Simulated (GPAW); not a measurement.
# Magnetic state of VBr3 from several starts

Aim: find out whether VBr3 carries moments, and which collinear order costs least.

Main program and level: GPAW 26.7.0; PBE with U = 3.2 eV on V d; plane waves with GPAW's PAW setups, scalar-relativistic.

### Step 1. Starting point

It takes space group P6_3/mmc (No. 194, hexagonal). Conventional cell: a = 9.943 Å, b = 9.943 Å, c = 3.363 Å, α = 90.00°, β = 90.00°, γ = 120.00°. Nearest to V lie 6 Br at 2.56 Å. Br has 2 V at 2.56 Å nearest. Farther neighbours and most contacts between anions are not listed.

The cell comes from a database of computed structures and need not be the stable phase.

### Step 2. Run 1 (ferro ++)

Parallel moments need no larger cell; this start tests for a ferromagnetic state only. A Hubbard U of customary size acts on the open shell; it was not fitted to this crystal.

order1.py

```python
import json
import numpy as np
from ase import Atoms
from ase.parallel import paropen, parprint
from gpaw import GPAW

atoms = Atoms(['V', 'V', 'Br', 'Br', 'Br', 'Br', 'Br', 'Br'],
    cell=[[9.9426836, 0.0, 0.0],
         [-4.9713418, 8.61061658, 0.0],
         [0.0, 0.0, 3.363495]],
    scaled_positions=[[0.66666667, 0.33333333, 0.25],
         [0.33333333, 0.66666667, 0.75],
         [0.44195, 0.220975, 0.75],
         [0.779025, 0.220975, 0.75],
         [0.779025, 0.55805, 0.75],
         [0.55805, 0.779025, 0.25],
         [0.220975, 0.779025, 0.25],
         [0.220975, 0.44195, 0.25]],
    pbc=True,
    magmoms=[2.0, 2.0, 0.0, 0.0, 0.0, 0.0, 0.0, 0.0])
atoms.calc = GPAW(mode={'name': 'pw', 'ecut': 550},
    xc='PBE',
    kpts={'size': (4, 4, 8), 'gamma': True},
    occupations={'name': 'fermi-dirac', 'width': 0.05},
    convergence={'density': 1e-05, 'energy': 1e-05},
    maxiter=200,
    setups={'V': ':d,3.2'},
    symmetry={'tolerance': 1e-4},
    txt='order1.txt')
e = atoms.get_potential_energy(force_consistent=True)
res = {'free_energy': e, 'energy_sigma0': atoms.get_potential_energy(), 'fermi_energy': atoms.calc.get_fermi_level()}
res['moments'] = atoms.get_magnetic_moments().tolist()
res['total'] = atoms.get_magnetic_moment()
parprint('site moments (muB):', np.round(res['moments'], 3))
parprint(f"total moment: {res['total']:.3f} muB")
parprint(f'free energy: {e:.6f} eV')
atoms.calc.write('order1.gpw')
with paropen('results.json', 'w') as f:
    json.dump(res, f)
```

Run with:

```sh
$ OMP_NUM_THREADS=1 mpirun -n 4 gpaw python order1.py > order1.log
```

Log:

```text
site moments (muB): [ 2.122  2.122 -0.1   -0.1   -0.1   -0.1   -0.1   -0.1  ]
total moment: 4.000 muB
free energy: -29.078589 eV

--- order1.txt ---
Input parameters:
  mode=PW(ecut=550),
  convergence={'density': 1e-05, 'energy': 1e-05},
  kpts=MonkhorstPack(size=(4, 4, 8), gamma=True),
  maxiter=200,
  occupations=Occupations(name='fermi-dirac', width=0.05),
  setups={'V': ':d,3.2'},
  symmetry=Symmetry(tolerance=0.0001),
  xc=XC(name='PBE')

Diagonalizing LCAO Hamiltonian
Converting LCAO to pw mode

             V
                         Br
          Br      BBr      Br
            Br
                        V

Atoms  # Å, Bohr magnetons
|   | symbol |         x |        y |        z |    initial magnetic moments |
|---|--------|-----------|----------|----------|-----------------------------|
| 0 |      V |  4.971342 | 2.870205 | 0.840874 | ( 0.0000,  0.0000,  2.0000) |
| 1 |      V | -0.000000 | 5.740411 | 2.522621 | ( 0.0000,  0.0000,  2.0000) |
| 2 |     Br |  3.295627 | 1.902731 | 2.522621 | ( 0.0000,  0.0000,  0.0000) |
| 3 |     Br |  6.647057 | 1.902731 | 2.522621 | ( 0.0000,  0.0000,  0.0000) |
| 4 |     Br |  4.971342 | 4.805155 | 2.522621 | ( 0.0000,  0.0000,  0.0000) |
| 5 |     Br |  1.675715 | 6.707886 | 0.840874 | ( 0.0000,  0.0000,  0.0000) |
| 6 |     Br | -1.675715 | 6.707886 | 0.840874 | ( 0.0000,  0.0000,  0.0000) |
| 7 |     Br | -0.000000 | 3.805462 | 0.840874 | ( 0.0000,  0.0000,  0.0000) |

Unit cell  # Å
| periodic |         x |        y |        z |  lengths |     angles |
|----------|-----------|----------|----------|----------|------------|
|      yes |  9.942684 | 0.000000 | 0.000000 | 9.942684 |  90.000000 |
|      yes | -4.971342 | 8.610617 | 0.000000 | 9.942684 |  90.000000 |
|      yes |  0.000000 | 0.000000 | 3.363495 | 3.363495 | 120.000000 |

Number of symmetries: 12

BZ-sampling:
  Number of BZ points: 128
  Number of IBZ points: 23

  Monkhorst-Pack size: [4, 4, 8]
  Monkhorst-Pack shift: [0.125, 0.125, 0.0625]

K-points  # in reciprocal-cell coordinates
|     |                                coordinates |     weight |
|-----|--------------------------------------------|------------|
|   0 | (  0.00000000,   0.00000000,   0.00000000) | 0.00781250 |
|   1 | (  0.00000000,   0.00000000,   0.12500000) | 0.01562500 |
|   2 | (  0.00000000,   0.00000000,   0.25000000) | 0.01562500 |
|   3 | (  0.00000000,   0.00000000,   0.37500000) | 0.01562500 |
|   4 | (  0.00000000,   0.00000000,   0.50000000) | 0.00781250 |
|   5 | (  0.25000000,   0.00000000,  -0.37500000) | 0.04687500 |
|   6 | (  0.25000000,   0.00000000,  -0.25000000) | 0.04687500 |
|   7 | (  0.25000000,   0.00000000,  -0.12500000) | 0.04687500 |
|   8 | (  0.25000000,   0.00000000,   0.00000000) | 0.04687500 |
|   9 | (  0.25000000,   0.00000000,   0.12500000) | 0.04687500 |
| ... |                                            |            |
|  22 | (  0.50000000,   0.50000000,   0.50000000) | 0.02343750 |

Plane wave coefficients: 8488
Cutoff: 550.0 eV

Spin-components: 2 (collinear spins)
Bands:           48
Projectors:      42
Spin-degeneracy: 1
Datatype:        complex128

Parallelization:
  kpt:    4
  domain: 1
  band:   1

Density:
  Valence electrons: 68.0
  Components: 2
  Grid points: [54 54 20]
  Charge: 0.0  # |e|

Potential:
  Grid points: [54 54 20]

species:
  V:
    name:    Vanadium
    Z:       23.0
    valence: 13
    core:    10
    charge:  0.0  # [|e|]
    Hubbard: {U: 3.2,  # eV
              l: 2,
              scale: True}
    compensation charges:
      type: gauss
      rc: 0.37  # [Å]
      lmax: 2
    cutoffs:
      filter: 2.14  # [Å]
      core: 0.96  # [Å]
    projectors
    | kind |    occ | energy [eV] | rcut [Å] |
    |------|--------|-------------|----------|
    |   3s |  2.000 |     -70.222 |    1.254 |
    |   4s |  2.000 |      -4.702 |    1.254 |
    |   3p |  6.000 |     -44.043 |    1.281 |
    |   4p |  0.000 |      -1.444 |    1.281 |
    |   3d |  3.000 |      -5.164 |    1.169 |
    |    d |        |      22.047 |    1.169 |

    Using partial waves for V as LCAO basis

  Br:
    name:    Bromine
    Z:       35.0
    valence: 7
    core:    28
    charge:  0.0  # [|e|]
    compensation charges:
      type: gauss
      rc: 0.35  # [Å]
      lmax: 2
    cutoffs:
      filter: 1.98  # [Å]
      core: 2.38  # [Å]
    projectors
    | kind |    occ | energy [eV] | rcut [Å] |
    |------|--------|-------------|----------|
    |   4s |  2.000 |     -20.121 |    1.111 |
    |   4p |  5.000 |      -7.861 |    1.111 |
    |    s |        |       7.091 |    1.111 |
    |    p |        |      19.351 |    1.111 |
    |    d |        |       0.000 |    1.111 |

    Using partial waves for Br as LCAO basis

Reference energy: -477054.477499  # eV

eigensolver:
  PPCG
  Converge bands: occupied
  niter=2

density mixing:
  MSR1-Mixer
  Pratt-step length: 0.05
  Maximum mixing coefficient: 0.75
  Old densities: 10
  SVD Regularization: 0.005
  Good broyden scale: 1.0
  Trust region scale: 1.0
  Backstep threshold: 4.0
  History deletion threshold: 6.0
  Fourier metric: weight=20.0, sigma=0.015

occupation numbers:
  Fermi-Dirac:
    width: 0.0500  # eV

poisson solver:
  ecut: 4400.0  # eV

xc functional:
  name: PBE with 2 nearest neighbor stencil

convergence criteria:
- Maximum integral of absolute [dens]ity change: 1e-05 electrons / valence electron
- Maximum [total energy] change in last 3 cyles: 1e-05 eV / valence electron
- Maximum integral of absolute [eigenst]ate change: 4e-08 eV^2 / valence electron
maximum number of iterations: 200

SCF iterations
|iter     |      energy | eigst |  dens |  magmom |
|---------|-------------|-------|-------|---------|
|iter:   1|       0s |  -27.207879 | +0.19 |       |  +4.0012|
|iter:   2|       8s |  -27.403798 | -1.36 | -1.17 |  +4.0011|
|iter:   3|      16s |  -28.776404 | -0.71 | -1.20 |  +4.0006|
|iter:   4|      23s |  -28.858832 | -1.50 | -1.35 |  +4.0003|
|iter:   5|      31s |  -28.972284 | -1.56 | -1.59 |  +4.0001|
|iter:   6|      39s |  -29.045344 | -2.70 | -1.93 |  +4.0000|
|iter:   7|      46s |  -29.054623 | -3.23 | -2.45 |  +4.0000|
|iter:   8|      54s |  -29.055178 | -4.16 | -2.87 |  +4.0000|
|iter:   9|      62s |  -29.055244c| -4.93 | -3.47 |  +4.0000|
|iter:  10|      70s |  -29.055270c| -5.54 | -3.87 |  +4.0000|
|iter:  11|      78s |  -29.055272c| -6.17 | -4.35 |  +4.0000|
|iter:  12|      86s |  -29.055272c| -6.73 | -4.79 |  +4.0000|
|iter:  13|      93s |  -29.055272c| -7.27 | -5.39c|  +4.0000|
|iter:  14|      98s |  -29.055272c| -7.66c| -6.05c|  +4.0000|

Converged in 14 steps
Energy contributions relative to reference atoms: (reference = -477054.477499)

Energy contributions:
  Kinetic:          44.848950
  Coulomb:         -43.012997
  Zero:              0.058274
  External:          0.000000
  Xc:              -30.926182
  Entropy:          -0.046634
  Spinorbit:         0.000000
  ----------------------------
  Free energy:     -29.078589
  Extrapolated:    -29.055272

dipole moment: (-0.000022, -0.000039, -0.000015)  # |e|*Ang

Total magnetic moment: (0.000000, 0.000000, 4.000000)

Local magnetic moments
|        x |        y |         z |
|----------|----------|-----------|
| 0.000000 | 0.000000 |  2.122125 |  # V    0
| 0.000000 | 0.000000 |  2.122125 |  # V    1
| 0.000000 | 0.000000 | -0.099918 |  # Br   2
| 0.000000 | 0.000000 | -0.099918 |  # Br   3
| 0.000000 | 0.000000 | -0.099918 |  # Br   4
| 0.000000 | 0.000000 | -0.099918 |  # Br   5
| 0.000000 | 0.000000 | -0.099918 |  # Br   6
| 0.000000 | 0.000000 | -0.099918 |  # Br   7

Fermi level: 0.651
Eigenvalues  # (at kpt = [0.000, 0.000, 0.000])
| band index |      eig [eV] | occ [0-1] |      eig [eV] | occ [0-1] |
|------------|---------------|-----------|---------------|-----------|
|          0 |       -64.614 |     1.000 |       -62.390 |     1.000 |
|        ... |               |           |               |           |
|         26 |        -1.406 |     1.000 |        -0.822 |     1.000 |
|         27 |        -1.070 |     1.000 |        -0.791 |     1.000 |
|         28 |        -1.070 |     1.000 |        -0.791 |     1.000 |
|         29 |        -1.047 |     1.000 |        -0.568 |     1.000 |
|         30 |        -1.047 |     1.000 |        -0.457 |     1.000 |
|         31 |        -0.501 |     1.000 |        -0.449 |     1.000 |
|         32 |        -0.382 |     1.000 |         3.012 |     0.000 |
|         33 |        -0.350 |     1.000 |         3.255 |     0.000 |
|         34 |         0.564 |     0.852 |         4.159 |     0.000 |
|         35 |         0.566 |     0.846 |         4.159 |     0.000 |
|         36 |         0.909 |     0.006 |         4.205 |     0.000 |
|         37 |         0.911 |     0.005 |         4.205 |     0.000 |
|         38 |         2.980 |     0.000 |         4.221 |     0.000 |
|         39 |         2.980 |     0.000 |         4.222 |     0.000 |
|         40 |         3.030 |     0.000 |         4.381 |     0.000 |
|         41 |         3.030 |     0.000 |         4.381 |     0.000 |
|        ... |               |           |               |           |
|         47 |         7.887 |     0.000 |         8.119 |     0.000 |

No gap
No difference between direct/indirect transitions
```

The job ended after 1.9 min (4 MPI ranks of Intel Xeon Platinum 8259CL at 2.50GHz (Skylake/Cascade Lake), shared host; peak memory 1.6 GiB; 7.5 min of CPU time).

Spin moment in the augmentation sphere by atom:

| atom | spin moment in the augmentation sphere (μB) |
| --- | --- |
| V1 | 2.12 |
| V2 | 2.12 |
| Br3 | -0.10 |
| Br4 | -0.10 |
| Br5 | -0.10 |
| Br6 | -0.10 |
| Br7 | -0.10 |
| Br8 | -0.10 |

Numbers from this step:

```yaml
magnetization: 4 μB
final_state: ferromagnetic
```

After 14 cycles the largest moment stands at 2.12 μB.

[end of part 1 of 2]

[Logs and program files are shortened in this print: banners, set-up blocks, solver, clock and traceback lines can be left out without a mark of their own.]

[Logs are printed without paths, hosts, clocks, repeated set-up lines and the standing remarks that a program may print on its own settings, such as how far it seeks lower states.]

[Hosts, paths, dates, database ids (printed as entryN), source tags and the programs' standing remarks are cut or masked in the printed files.]

[Where a cell is said to come from a database of computed structures, the database is the Materials Project.]
